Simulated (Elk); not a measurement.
# Fixed-spin-moment curve of VS2, part 2 of 2

Aim: the energy of VS2 as a function of its total spin moment.

Elk 11.2.3 (patched build); PBEsol; all-electron APW+lo, Dirac cores, scalar-relativistic bands.

So far, magnetization (μB): step 2 (the free run) 0.507.

**3. Moment fixed at 0.415 μB**

Holding the total moment away from its free value maps the energy around and beyond the minimum.

A uniform field is adjusted until the total moment meets the target; the run goes on from the state before.

File elk.in:

```
tasks
  1

xctype
  22

rgkmax
  7.0

nempty
  12

swidth
  0.003

reducebf
  0.6

epsengy
  1e-05

maxscl
  120

lmaxi
  2

mixtype
  3

mixsdb
  8

lmaxapw
  10

lmaxo
  8

spinpol
  .true.

fsmtype
  1

momfix
  0.000000 0.000000 0.415000

taufsm
  0.02

sppath
  './'

avec
  6.17877179919 0.00000000000 0.00000000000
  -3.08938589969 5.35097334231 0.00000000000
  0.00000000000 0.00000000000 11.21188072305

atoms
  2
  'V.in'
  1
  0.0000000000 0.0000000000 0.0000000000   0.000000 0.000000 -0.000150
  'S.in'
  2
  0.6666666700 0.3333333300 0.7606233300   0.000000 0.000000 0.000000
  0.3333333300 0.6666666700 0.2393766700   0.000000 0.000000 0.000000

ngridk
  8 8 4
```

Run with:

```sh
> OMP_NUM_THREADS=2 elk
```

Numbers of over 12 decimals in the logs are rounded to 6 here.

The log of the run:

```text
Warning(gndstate): core states of species 2 leak from the muffin-tin :   0.1277533281E-03

--- INFO.OUT ---
┌─────────────────────────┐
│ Elk code version 11.2.3 │
└─────────────────────────┘

All units are atomic (Hartree, Bohr, etc.)

┌──────────────────────────────────────────┐
│ Ground-state run resuming from STATE.OUT │
└──────────────────────────────────────────┘

Lattice vectors :
   6.178771799       0.000000000       0.000000000
  -3.089385900       5.350973342       0.000000000
   0.000000000       0.000000000       11.21188072

Species : 1 (V)
 muffin-tin radius :    2.303047876
 atomic positions (lattice), magnetic fields (Cartesian) :
  1 :   0.00000000  0.00000000  0.00000000    0.00000000  0.00000000  0.00000000

Species : 2 (S)
 muffin-tin radius :    2.111127220
 atomic positions (lattice), magnetic fields (Cartesian) :
  1 :  -0.33333333  0.33333333 -0.23937667    0.00000000  0.00000000  0.00000000
  2 :   0.33333333 -0.33333333  0.23937667    0.00000000  0.00000000  0.00000000

Total number of atoms per unit cell :    3
Total muffin-tin volume :    129.9924982
 ratio of muffin-tin to unit cell volume :   0.3506750585

Spin treatment :
 spin-polarised
 global magnetic field (Cartesian) :    0.000000000       0.000000000       0.000000000
 collinear magnetisation in z-direction
 fixed spin moment (FSM) calculation, type :    1
  fixing total moment to (Cartesian) :
     0.000000000       0.000000000      0.4150000000

Number of Bravais lattice symmetries :   24
Number of crystal symmetries         :   12
Crystal has inversion symmetry
Real symmetric eigensolver will be used

k-point grid :      8     8     4
k-point offset :    0.000000000       0.000000000       0.000000000
k-point set is reduced with full crystal symmetry group
Total number of k-points :       35

Muffin-tin radius times maximum |G+k| :    7.000000000
 using average radius
Maximum |G+k| for APW functions       :    3.218241698
Maximum (1/2)|G+k|²                   :    5.178539812
Maximum |G| for potential and density :    12.00000000
Constant for pseudocharge density :    7
 order of it for each species :   14  14
 order of it for pair densities of each species (exact exchange by exxq0 0: 16) :   11   9
Radial integration step length :    1

G-vector grid sizes :     24    24    45
Number of G-vectors :    10837

Maximum angular momentum used for
 APW functions            :   10
 outer part of muffin-tin :    8

Number of empty states         :     36
Total number of valence states :     98
Total number of core states    :     30

Third-order local-orbitals added for an l without core states : T
Total number of local-orbitals :     28

Exchange-correlation functional :     22     0     0
 PBEsol, Phys. Rev. Lett. 100, 136406 (2008)
 gradient requirement :    1
 generalised gradient approximation (GGA)

Smearing type :    3
 Fermi-Dirac
Smearing width :   0.3000000000E-02
Effective electronic temperature (K) :    947.3250744

Mixing type :    1
 Adaptive linear mixing

Potential read in from STATE.OUT

┌──────────────────────────────┐
│ Self-consistent loop started │
└──────────────────────────────┘

[... earlier loops left out ...]

┌──────────────────┐
│ Loop number : 24 │
└──────────────────┘

Energies :
 Fermi                       :     0.204726
 sum of occupied eigenvalues :     -1000.8451315169
 electron kinetic            :      1758.4635945936
 core electron kinetic       :      1648.2540063765
 Coulomb                     :     -3409.6546954464
 Coulomb potential           :     -2635.9765467626
 nuclear-nuclear             :     -253.74713033852
 electron-nuclear            :     -3682.6236595941
 Hartree                     :      526.71609448628
 Madelung                    :     -2091.6664220651
 xc potential                :     -123.32868558139
 xc effective B-field        :    -0.36311254325090E-02
 external B-field            :      0.000000
 exchange                    :     -91.723974206898
 correlation                 :     -2.637170
 electron entropic           :    -0.17880049374465E-02
 total energy                :     -1745.5540331824
 (external B-field energy excluded from total)

Density of states at Fermi energy :    61.16343494
 (states/Hartree/unit cell)

Estimated indirect band gap :   0.1976093829E-02
 from k-point 33 to k-point 23
Estimated direct band gap   :   0.4286460959E-02
 at k-point 26

Charges :
 core                        :    30.00000000
 valence                     :    25.00000000
 interstitial                :    5.106268617
 muffin-tins (core leakage)
  species : 1 (V)
   atom 1                    :    21.40956086     ( -0.2195976467E-06)
  species : 2 (S)
   atom 1                    :    14.24208526     (  0.1277533281E-03)
   atom 2                    :    14.24208526     (  0.1277533281E-03)
 total in muffin-tins        :    49.89373138
 total calculated charge     :    54.99973891
 total charge                :    55.00000000
 error                       :   0.2610933503E-03

Moments :
 interstitial                :   0.4736083330E-01
 muffin-tins
  species : 1 (V)
   atom 1                    :   0.3987503543
  species : 2 (S)
   atom 1                    :  -0.1555830400E-01
   atom 2                    :  -0.1555830400E-01
 total in muffin-tins        :   0.3676337463
 total moment                :   0.4149945796

FSM global effective field   :   0.3308852558E-03

┌──────────────────────────────┐
│ Self-consistent loop stopped │
└──────────────────────────────┘

Warning : core states of species 2 leak from the muffin-tin :   0.1277533281E-03

Wrote STATE.OUT
```

The job ended after 4 min (2 threads of Arm Neoverse V2, shared host; peak memory 0.16 GiB).

This step gave:

```
magnetization : 0.4150 μB
```

It lies 0.457 meV a cell above the free run.

**4. Moment fixed at 0.277 μB**

Changes to elk.in since step 3:

```diff
@@ -46,3 +46,3 @@
 momfix
-  0.000000 0.000000 0.415000
+  0.000000 0.000000 0.277000
```

Run with:

```sh
> OMP_NUM_THREADS=2 elk
```

The log of the run:

```text
Warning(gndstate): core states of species 2 leak from the muffin-tin :   0.1277370055E-03

--- INFO.OUT ---
┌─────────────────────────┐
│ Elk code version 11.2.3 │
└─────────────────────────┘

All units are atomic (Hartree, Bohr, etc.)

┌──────────────────────────────────────────┐
│ Ground-state run resuming from STATE.OUT │
└──────────────────────────────────────────┘

Lattice vectors :
   6.178771799       0.000000000       0.000000000
  -3.089385900       5.350973342       0.000000000
   0.000000000       0.000000000       11.21188072
[...]
error                       :   0.2594661043E-03

Moments :
 interstitial                :   0.3134449764E-01
 muffin-tins
  species : 1 (V)
   atom 1                    :   0.2672210010
  species : 2 (S)
   atom 1                    :  -0.1078204846E-01
   atom 2                    :  -0.1078204846E-01
 total in muffin-tins        :   0.2456569041
 total moment                :   0.2770014017

FSM global effective field   :   0.4330001344E-03

┌──────────────────────────────┐
│ Self-consistent loop stopped │
└──────────────────────────────┘

Warning : core states of species 2 leak from the muffin-tin :   0.1277370055E-03

Wrote STATE.OUT

[key lines of the parts left out:]
total energy                :     -1745.5539789950
```

Run time: 4.3 min. Hardware: 2 threads; peak memory 0.16 GiB.

This step gave:

```
magnetization : 0.2770 μB
```

It lies 1.93 meV a cell above the free run.

**5. Moment fixed at 1.107 μB**

Changes to elk.in since step 4:

```diff
@@ -46,3 +46,3 @@
 momfix
-  0.000000 0.000000 0.277000
+  0.000000 0.000000 1.107000
```

Run with:

```sh
> OMP_NUM_THREADS=2 elk
```

The log of the run:

```text
Warning(gndstate): core states of species 2 leak from the muffin-tin :   0.1279051149E-03

--- INFO.OUT ---
┌─────────────────────────┐
│ Elk code version 11.2.3 │
└─────────────────────────┘

All units are atomic (Hartree, Bohr, etc.)

┌──────────────────────────────────────────┐
│ Ground-state run resuming from STATE.OUT │
└──────────────────────────────────────────┘

Lattice vectors :
   6.178771799       0.000000000       0.000000000
  -3.089385900       5.350973342       0.000000000
   0.000000000       0.000000000       11.21188072
[...]
error                       :   0.2753830038E-03

Moments :
 interstitial                :   0.1393576430
 muffin-tins
  species : 1 (V)
   atom 1                    :    1.004571108
  species : 2 (S)
   atom 1                    :  -0.1846525563E-01
   atom 2                    :  -0.1846525563E-01
 total in muffin-tins        :   0.9676405972
 total moment                :    1.106998240

FSM global effective field   :  -0.1262393534E-01

┌──────────────────────────────┐
│ Self-consistent loop stopped │
└──────────────────────────────┘

Warning : core states of species 2 leak from the muffin-tin :   0.1279051149E-03

Wrote STATE.OUT

[key lines of the parts left out:]
total energy                :     -1745.5515383837
```

Run time: 4.9 min. Hardware: 2 threads; peak memory 0.16 GiB.

Numbers from this step:

```
magnetization : 1.107 μB
```

It lies 68.3 meV a cell above the free run.

**6. E(M)**

In all 9 moments were held (0, 0.138, 0.277, 0.415, 0.553, 0.692, 0.83, 0.969, 1.107 μB), each run going on from a saved state. The curve holds those that converged and the free run; sizes are given without sign.

Table of energy over the lowest by total spin moment:

| total spin moment (μB a cell) | energy over the lowest (meV a cell) |
| --- | --- |
| 0.000 | 3.82 |
| 0.138 | 3.20 |
| 0.277 | 1.93 |
| 0.415 | 0.457 |
| 0.507 | 0 |
| 0.553 | 0.104 |
| 0.692 | 3.58 |
| 0.830 | 13.5 |
| 0.969 | 33.0 |
| 1.107 | 68.3 |

The slope dE/dM read from the holding field by total spin moment:

| total spin moment (μB a cell) | slope dE/dM read from the holding field (meV/μB) |
| --- | --- |
| 0.000 | -0.00836 |
| 0.138 | -7.40 |
| 0.277 | -11.8 |
| 0.415 | -9.00 |
| 0.553 | 7.60 |
| 0.692 | 44.4 |
| 0.830 | 101 |
| 0.969 | 184 |
| 1.107 | 344 |

**7. Summary of results**

| Item | Value |
| --- | --- |
| moment of the free run | 0.507 μB a cell |
| moment of the lowest point | 0.507 μB a cell |
| energy at zero total moment | 3.82 meV a cell over the lowest |

What this shows: The curve is lowest at 0.507 μB a cell and has risen by 68.3 meV at 1.11 μB. No other minimum shows on the points computed. The parallel moment gains 3.8 meV a cell against zero total moment. The field's energy is not in the curve. With a GGA and lmaxo under 10 this build's totals carry angular errors that reach some ten meV an atom in oxides, so smaller differences are in doubt.

[Logs and program files are shortened in this print: banners, set-up blocks, solver, clock and traceback lines can be left out without a mark of their own.]

[Logs are printed without paths, hosts, clocks, repeated set-up lines and the standing remarks that a program may print on its own settings, such as how far it seeks lower states.]

[Hosts, paths, dates, database ids (printed as entryN), source tags and the programs' standing remarks are cut or masked in the printed files.]

[Where a cell is said to come from a database of computed structures, the database is the Materials Project.]
